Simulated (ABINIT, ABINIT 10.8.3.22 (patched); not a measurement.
# How the form of the self-energy moves the gap of RbCl (Pm-3m)

Wanted: the gap of RbCl (Pm-3m) under several approximations, with cost.

Main program and level: ABINIT 10.8.3.22 (patched build); LDA and many-body steps on it, plane waves.

Report form: the programs' logs are mostly left out.

## Step 1: Starting point

It takes space group Pm-3m (No. 221, cubic). Conventional cell: a = 3.936 Å, b = 3.936 Å, c = 3.936 Å, α = 90.00°, β = 90.00°, γ = 90.00°. Rb has 8 Cl at 3.41 Å nearest. Nearest to Cl lie 8 Rb at 3.41 Å. Farther neighbours and most contacts between anions are not listed.

The cell and positions are those that the Materials Project relaxed with its own functionals (PBE, PBE+U or r2SCAN), kept fixed. This is not the form that RbCl usually takes at ambient conditions.

## Step 2: Empty states on the mesh, 2×2×2 mesh, 58 bands

This step: ABINIT 10.8.3.22 (patched build); DFT, LDA, plane waves, norm-conserving pseudopotentials.

The sums over transitions need many empty states on a uniform mesh; this step solves for them.

The input, run.abi:

```
acell 3*1.0 Angstrom
rprim 
  3.935970510000 0.000000000000 0.000000000000
  0.000000000000 3.935970510000 0.000000000000
  0.000000000000 0.000000000000 3.935970510000
ntypat 2
znucl 37 17
natom 2
typat 1 2
xred 
  0.000000000000 0.000000000000 0.000000000000
  0.500000000000 0.500000000000 0.500000000000
pp_dirpath "pseudos"
pseudos "Rb.upf, Cl.upf"
ecut 24
ngkpt 2 2 2
nshiftk 1
shiftk 0 0 0
kptopt 1
chksymbreak 0
iscf -2
irdden 1
istwfk *1
nband 58
nbdbuf 4
tolwfr 1e-09
nstep 60
prtvol 0
indata_prefix "in"
outdata_prefix "out"
tmpdata_prefix "tmp"
```

Command:

```sh
abinit run.abi > log
```

Wall time 12 s (1 MPI rank of Arm Neoverse V1, shared host); peak memory 0.06 GiB.

Numbers from this step:

```yaml
gap: 4.523 eV
k_of_the_valence_top: 0.5, 0.5, 0
k_of_the_conduction_bottom: 0, 0, 0
least_direct_gap: 4.620 eV
k_points_computed: 4
lowest_point_of_the_top_converged_band_above_the_valence_top: 42.19 eV
```

On this mesh the gap is 4.523 eV.

The density comes from a self-consistent run that is not shown.

## Step 3: Screening, 2×2×2 mesh, 54 bands, screening to 122.5 eV

The RPA dielectric matrix is built and inverted for each q.

This step: RPA screening on LDA, plane waves, norm-conserving pseudopotentials.

Edit run.abi of step 2 so:

```diff
@@ -20,10 +20,11 @@
 chksymbreak 0
-iscf -2
-irdden 1
 istwfk *1
-nband 58
-nbdbuf 4
-tolwfr 1e-09
-nstep 60
-prtvol 0
+occopt 1
+irdwfk 1
+optdriver 3
+nband 54
+ecuteps 4.5
+inclvkb 2
+awtr 1
+symchi 1
 indata_prefix "in"
```

Command:

```sh
abinit run.abi > log
```

Elapsed: 4.7 s, on 1 MPI rank; peak memory 0.11 GiB.

Numbers from this step:

```yaml
eps_infinity_with_local_fields_on_this_mesh_along_the_program_s_q_direction: 3.091
the_same_without_local_fields: 3.582
plasma_frequency: 19.02 eV
plane_waves_in_the_screening_matrix: 179
```

Local fields lower ε∞ by 14 %. On a Γ-centred mesh this coarse the value itself is usually too large, while a short band sum pulls it down.

## Step 4: G0W0, Godby-Needs plasmon pole

The self-energy is evaluated for the states that the input lists, and the levels follow from it, in one-shot runs by the linearised quasiparticle equation.

This step: G0W0 on LDA, plane waves, norm-conserving pseudopotentials.

Edit run.abi of step 3 so:

```diff
@@ -23,8 +23,17 @@
 irdwfk 1
-optdriver 3
+optdriver 4
 nband 54
+gwcalctyp 0
+ecutsigx 24
+symsigma 1
+nkptgw 2
+kptgw 
+  0.5000000000 0.5000000000 0.0000000000
+  0.0000000000 0.0000000000 0.0000000000
+bdgw 
+  6 10
+  6 11
 ecuteps 4.5
-inclvkb 2
-awtr 1
-symchi 1
+irdscr 1
+ppmodel 1
 indata_prefix "in"
```

Command:

```sh
abinit run.abi > log
```

Wall time 6.9 s (1 MPI rank); peak memory 0.13 GiB.

Numbers from this step:

```yaml
g0w0_gap_on_the_points_computed: 7.276 eV
starting_gap_on_the_mesh: 4.523 eV
k_of_the_valence_top: 0.5, 0.5, 0
k_of_the_conduction_bottom: 0, 0, 0
z_at_the_valence_top: 0.801
z_at_the_conduction_bottom: 0.855
least_direct_g0w0_gap_on_the_computed_points: 7.368 eV
```

The gap on the mesh goes from 4.52 eV to 7.28 eV, a correction of +2.75 eV.

## Step 5: G0W0, Hybertsen-Louie plasmon pole

Edit run.abi of step 4 so:

```diff
@@ -37,3 +37,3 @@
 irdscr 1
-ppmodel 1
+ppmodel 2
 indata_prefix "in"
```

Command:

```sh
abinit run.abi > log
```

Elapsed: 6.7 s, on 1 MPI rank; peak memory 0.13 GiB.

This step gave:

```yaml
g0w0_gap_on_the_points_computed: 7.508 eV
starting_gap_on_the_mesh: 4.523 eV
k_of_the_valence_top: 0.5, 0.5, 0
k_of_the_conduction_bottom: 0, 0, 0
z_at_the_valence_top: 0.849
z_at_the_conduction_bottom: 0.879
least_direct_g0w0_gap_on_the_computed_points: 7.595 eV
```

Against G0W0 in ABINIT (2×2×2 mesh, 54 bands, screening to 122.5 eV, Godby-Needs plasmon pole), the gap moves by +0.232 eV.

## Step 6: G0W0, von der Linden-Horsch plasmon pole

Edit run.abi of step 5 so:

```diff
@@ -37,3 +37,3 @@
 irdscr 1
-ppmodel 2
+ppmodel 3
 indata_prefix "in"
```

Command:

```sh
abinit run.abi > log
```

Run time: 3.8 s. Hardware: 1 MPI rank; peak memory 0.13 GiB.

This step gave:

| Property | Result |
| --- | --- |
| G0W0 gap on the points computed | 7.43 eV |
| starting gap on the mesh | 4.523 eV |
| k of the valence top | 0.5, 0.5, 0 |
| k of the conduction bottom | 0, 0, 0 |
| least direct G0W0 gap on the computed points | 7.525 eV |

Against G0W0 in ABINIT (2×2×2 mesh, 54 bands, screening to 122.5 eV, Godby-Needs plasmon pole), the gap moves by +0.154 eV.

## Step 7: G0W0, Engel-Farid plasmon pole

Edit run.abi of step 6 so:

```diff
@@ -37,3 +37,3 @@
 irdscr 1
-ppmodel 3
+ppmodel 4
 indata_prefix "in"
```

Command:

```sh
abinit run.abi > log
```

Wall time 3.7 s (1 MPI rank); peak memory 0.13 GiB.

This step gave:

```yaml
g0w0_gap_on_the_points_computed: 7.339 eV
starting_gap_on_the_mesh: 4.523 eV
k_of_the_valence_top: 0.5, 0.5, 0
k_of_the_conduction_bottom: 0, 0, 0
least_direct_g0w0_gap_on_the_computed_points: 7.431 eV
```

Against G0W0 in ABINIT (2×2×2 mesh, 54 bands, screening to 122.5 eV, Godby-Needs plasmon pole), the gap moves by +0.063 eV.

## Step 8: One-shot SEX

This step: one-shot SEX on LDA, plane waves, norm-conserving pseudopotentials.

Edit run.abi of step 7 so:

```diff
@@ -25,3 +25,3 @@
 nband 54
-gwcalctyp 0
+gwcalctyp 6
 ecutsigx 24
@@ -37,3 +37,2 @@
 irdscr 1
-ppmodel 4
 indata_prefix "in"
```

Command:

```sh
abinit run.abi > log
```

Run time: 2.4 s. Hardware: 1 MPI rank; peak memory 0.11 GiB.

Numbers from this step:

```
quasiparticle gap on the points computed              : 5.448 eV
starting gap on the mesh                              : 4.523 eV
k of the valence top                                  : 0.5, 0.5, 0
k of the conduction bottom                            : 0, 0, 0
least direct quasiparticle gap on the computed points : 5.596 eV
```

Against G0W0 in ABINIT (2×2×2 mesh, 54 bands, screening to 122.5 eV, Godby-Needs plasmon pole), the gap moves by −1.828 eV.

## Step 9: One-shot COHSEX

This step: one-shot COHSEX on LDA, plane waves, norm-conserving pseudopotentials.

Edit run.abi of step 8 so:

```diff
@@ -25,3 +25,3 @@
 nband 54
-gwcalctyp 6
+gwcalctyp 7
 ecutsigx 24
```

Command:

```sh
abinit run.abi > log
```

It took 2.4 s on 1 MPI rank; peak memory 0.11 GiB.

This step gave:

* quasiparticle gap on the points computed: 8.74 eV
* starting gap on the mesh: 4.523 eV
* k of the valence top: 0.5, 0.5, 0
* k of the conduction bottom: 0, 0, 0
* least direct quasiparticle gap on the computed points: 8.816 eV

Against G0W0 in ABINIT (2×2×2 mesh, 54 bands, screening to 122.5 eV, Godby-Needs plasmon pole), the gap moves by +1.464 eV.

## Step 10: One-shot Hartree-Fock

This step: one-shot Hartree-Fock on LDA, plane waves, norm-conserving pseudopotentials.

Edit run.abi of step 9 so:

```diff
@@ -24,4 +24,4 @@
 optdriver 4
-nband 54
-gwcalctyp 7
+nband 12
+gwcalctyp 5
 ecutsigx 24
@@ -35,4 +35,4 @@
   6 11
-ecuteps 4.5
-irdscr 1
+ixc_sigma 40
+fftgw 31
 indata_prefix "in"
```

Command:

```sh
abinit run.abi > log
```

Run time: 2.3 s. Hardware: 1 MPI rank; peak memory 0.11 GiB.

This step gave:

```yaml
quasiparticle_gap_on_the_points_computed: 13.74 eV
starting_gap_on_the_mesh: 4.523 eV
k_of_the_valence_top: 0.5, 0.5, 0
k_of_the_conduction_bottom: 0, 0, 0
least_direct_quasiparticle_gap_on_the_computed_points: 13.81 eV
```

Against G0W0 in ABINIT (2×2×2 mesh, 54 bands, screening to 122.5 eV, Godby-Needs plasmon pole), the gap moves by +6.468 eV.

## Step 11: Screening, 2×2×2 mesh, 54 bands, screening to 122.5 eV

This step: RPA screening on LDA, plane waves, norm-conserving pseudopotentials.

Edit run.abi of step 10 so:

```diff
@@ -23,16 +23,14 @@
 irdwfk 1
-optdriver 4
-nband 12
-gwcalctyp 5
-ecutsigx 24
-symsigma 1
-nkptgw 2
-kptgw 
-  0.5000000000 0.5000000000 0.0000000000
-  0.0000000000 0.0000000000 0.0000000000
-bdgw 
-  6 10
-  6 11
-ixc_sigma 40
-fftgw 31
+optdriver 3
+nband 54
+ecuteps 4.5
+inclvkb 2
+awtr 1
+symchi 1
+gwcalctyp 2
+nfreqre 16
+freqremax 40 eV
+nfreqim 8
+spmeth 1
+nomegasf 120
 indata_prefix "in"
```

Command:

```sh
abinit run.abi > log
```

The job ended after 6.3 s (1 MPI rank; peak memory 0.19 GiB).

Numbers from this step:

| Property | Result |
| --- | --- |
| ε∞ with local fields, on this mesh, along the program's q direction | 3.094 |
| the same without local fields | 3.586 |
| plasma frequency | 19.02 eV |
| plane waves in the screening matrix | 179 |

## Step 12: G0W0, contour deformation

This step: G0W0 on LDA, plane waves, norm-conserving pseudopotentials.

Edit run.abi of step 11 so:

```diff
@@ -23,14 +23,16 @@
 irdwfk 1
-optdriver 3
+optdriver 4
 nband 54
+gwcalctyp 2
+ecutsigx 24
+symsigma 1
+nkptgw 2
+kptgw 
+  0.5000000000 0.5000000000 0.0000000000
+  0.0000000000 0.0000000000 0.0000000000
+bdgw 
+  6 10
+  6 11
 ecuteps 4.5
-inclvkb 2
-awtr 1
-symchi 1
-gwcalctyp 2
-nfreqre 16
-freqremax 40 eV
-nfreqim 8
-spmeth 1
-nomegasf 120
+irdscr 1
 indata_prefix "in"
```

Command:

```sh
abinit run.abi > log
```

Elapsed: 5.2 s, on 1 MPI rank; peak memory 0.18 GiB.

Numbers from this step:

```
G0W0 gap on the points computed              : 7.182 eV
starting gap on the mesh                     : 4.523 eV
k of the valence top                         : 0.5, 0.5, 0
k of the conduction bottom                   : 0, 0, 0
least direct G0W0 gap on the computed points : 7.274 eV
```

Against G0W0 in ABINIT (2×2×2 mesh, 54 bands, screening to 122.5 eV, Godby-Needs plasmon pole), the gap moves by −0.094 eV.

## Step 13: Screening, 2×2×2 mesh, 54 bands, screening to 122.5 eV

This step: RPA screening on LDA, plane waves, norm-conserving pseudopotentials.

Edit run.abi of step 12 so:

```diff
@@ -23,16 +23,11 @@
 irdwfk 1
-optdriver 4
+optdriver 3
 nband 54
-gwcalctyp 2
-ecutsigx 24
-symsigma 1
-nkptgw 2
-kptgw 
-  0.5000000000 0.5000000000 0.0000000000
-  0.0000000000 0.0000000000 0.0000000000
-bdgw 
-  6 10
-  6 11
 ecuteps 4.5
-irdscr 1
+inclvkb 2
+awtr 1
+symchi 1
+gwcalctyp 1
+nfreqre 0
+nfreqim 16
 indata_prefix "in"
```

Command:

```sh
abinit run.abi > log
```

Run time: 9.4 s. Hardware: 1 MPI rank; peak memory 0.12 GiB.

This step gave:

* ε∞ with local fields, on this mesh, along the program's q direction: 3.091
* the same without local fields: 3.582
* plasma frequency: 19.02 eV
* plane waves in the screening matrix: 179

## Step 14: G0W0, analytic continuation

This step: G0W0 on LDA, plane waves, norm-conserving pseudopotentials.

Edit run.abi of step 13 so:

```diff
@@ -23,11 +23,18 @@
 irdwfk 1
-optdriver 3
+optdriver 4
 nband 54
+gwcalctyp 1
+ecutsigx 24
+symsigma 1
+nkptgw 2
+kptgw 
+  0.5000000000 0.5000000000 0.0000000000
+  0.0000000000 0.0000000000 0.0000000000
+bdgw 
+  6 10
+  6 11
 ecuteps 4.5
-inclvkb 2
-awtr 1
-symchi 1
-gwcalctyp 1
-nfreqre 0
-nfreqim 16
+irdscr 1
+nomegasi 12
+omegasimax 25 eV
 indata_prefix "in"
```

Command:

```sh
abinit run.abi > log
```

The job ended after 7.2 s (1 MPI rank; peak memory 0.17 GiB).

This step gave:

| Property | Result |
| --- | --- |
| G0W0 gap on the points computed | 7.164 eV |
| starting gap on the mesh | 4.523 eV |
| k of the valence top | 0.5, 0.5, 0 |
| k of the conduction bottom | 0, 0, 0 |
| least direct G0W0 gap on the computed points | 7.255 eV |

Against G0W0 in ABINIT (2×2×2 mesh, 54 bands, screening to 122.5 eV, Godby-Needs plasmon pole), the gap moves by −0.112 eV.

## Step 15: The runs together

Times are wall times on 1 MPI rank of Arm Neoverse V1, shared host, good to a factor of about two. A run's time includes the screening step that it read.

| run | mesh | bands | screening cutoff (eV) | DFT gap (eV) | gap on the mesh (eV) | direct (eV) | ε∞ used | time |
| --- | --- | --- | --- | --- | --- | --- | --- | --- |
| G0W0, Godby-Needs plasmon pole | 2×2×2 | 54 | 122.5 | 4.523 | 7.276 | 7.368 | 3.09 | 12 s |
| G0W0, Hybertsen-Louie plasmon pole | 2×2×2 | 54 | 122.5 | 4.523 | 7.508 | 7.595 | 3.09 | 11 s |
| G0W0, von der Linden-Horsch plasmon pole | 2×2×2 | 54 | 122.5 | 4.523 | 7.430 | 7.525 | 3.09 | 8.5 s |
| G0W0, Engel-Farid plasmon pole | 2×2×2 | 54 | 122.5 | 4.523 | 7.339 | 7.431 | 3.09 | 8.5 s |
| one-shot SEX | 2×2×2 | 54 | 122.5 | 4.523 | 5.448 | 5.596 | 3.09 | 7.1 s |
| one-shot COHSEX | 2×2×2 | 54 | 122.5 | 4.523 | 8.740 | 8.816 | 3.09 | 7.1 s |
| one-shot Hartree-Fock | 2×2×2 | - | - | 4.523 | 13.744 | 13.812 | - | 2.3 s |
| G0W0, contour deformation | 2×2×2 | 54 | 122.5 | 4.523 | 7.182 | 7.274 | 3.09 | 12 s |
| G0W0, analytic continuation | 2×2×2 | 54 | 122.5 | 4.523 | 7.164 | 7.255 | 3.09 | 17 s |

## Step 16: Outcome

```json
{
  "G0W0, Godby-Needs plasmon pole": "7.276 eV",
  "G0W0, Hybertsen-Louie plasmon pole": "7.508 eV",
  "G0W0, von der Linden-Horsch plasmon pole": "7.430 eV",
  "G0W0, Engel-Farid plasmon pole": "7.339 eV",
  "one-shot SEX": "5.448 eV",
  "one-shot COHSEX": "8.740 eV",
  "one-shot Hartree-Fock": "13.744 eV",
  "G0W0, contour deformation": "7.182 eV",
  "G0W0, analytic continuation": "7.164 eV",
  "known limits": "not at the basis limit; no spin-orbit coupling; coarse k mesh"
}
```

What this shows: G0W0, Hybertsen-Louie plasmon pole: +0.232 eV against G0W0, Godby-Needs plasmon pole. G0W0, von der Linden-Horsch plasmon pole: +0.154 eV against G0W0, Godby-Needs plasmon pole. G0W0, Engel-Farid plasmon pole: +0.063 eV against G0W0, Godby-Needs plasmon pole. One-shot SEX: −1.828 eV against G0W0, Godby-Needs plasmon pole. One-shot COHSEX: +1.464 eV against G0W0, Godby-Needs plasmon pole. One-shot Hartree-Fock: +6.468 eV against G0W0, Godby-Needs plasmon pole. G0W0, contour deformation: −0.094 eV against G0W0, Godby-Needs plasmon pole. G0W0, analytic continuation: −0.112 eV against G0W0, Godby-Needs plasmon pole. Bare exchange alone opens the gap to 13.74 eV; against G0W0, correlation takes back 6.47 eV. Static COHSEX lies above G0W0: it lacks the factor Z and overstates the Coulomb hole of the filled states. Bands and cutoff are finite, so the gap is not at the basis limit. The miss can reach some tenths of an eV and take either sign; the mesh is an error of its own. In the G0W0 runs levels were corrected at 2 k points alone, so a gap called «on the mesh» is the least over those, and an edge elsewhere would be missed. The 2×2×2 mesh is coarse for this cell, which bears on the long-range parts of exchange and screening. The many-body steps are scalar-relativistic: spin-orbit coupling is not in them.

[Paths, hosts, dates, memory and timing lines, banners, echoed tables and standing remarks are left out of the program output.]

[Logs are printed without paths, hosts, clocks, repeated set-up lines and the standing remarks that a program may print on its own settings, such as how far it seeks lower states.]

[Runs of the session that timed out or met a known fault of the program may be left out.]

[Hosts, paths, dates, database ids (printed as entryN), source tags and the programs' standing remarks are cut or masked in the printed files.]

[G0W0 gaps are taken among the corrected bands and points alone; a level outside them can change the order at an edge.]

[Where the unnamed code stands beside ABINIT at settings called matched, ABINIT's density can come from a denser mesh and the files from another edition; pairs whose starting gaps differed by over 0.03 eV were left out, so agreement reads better than it is.]
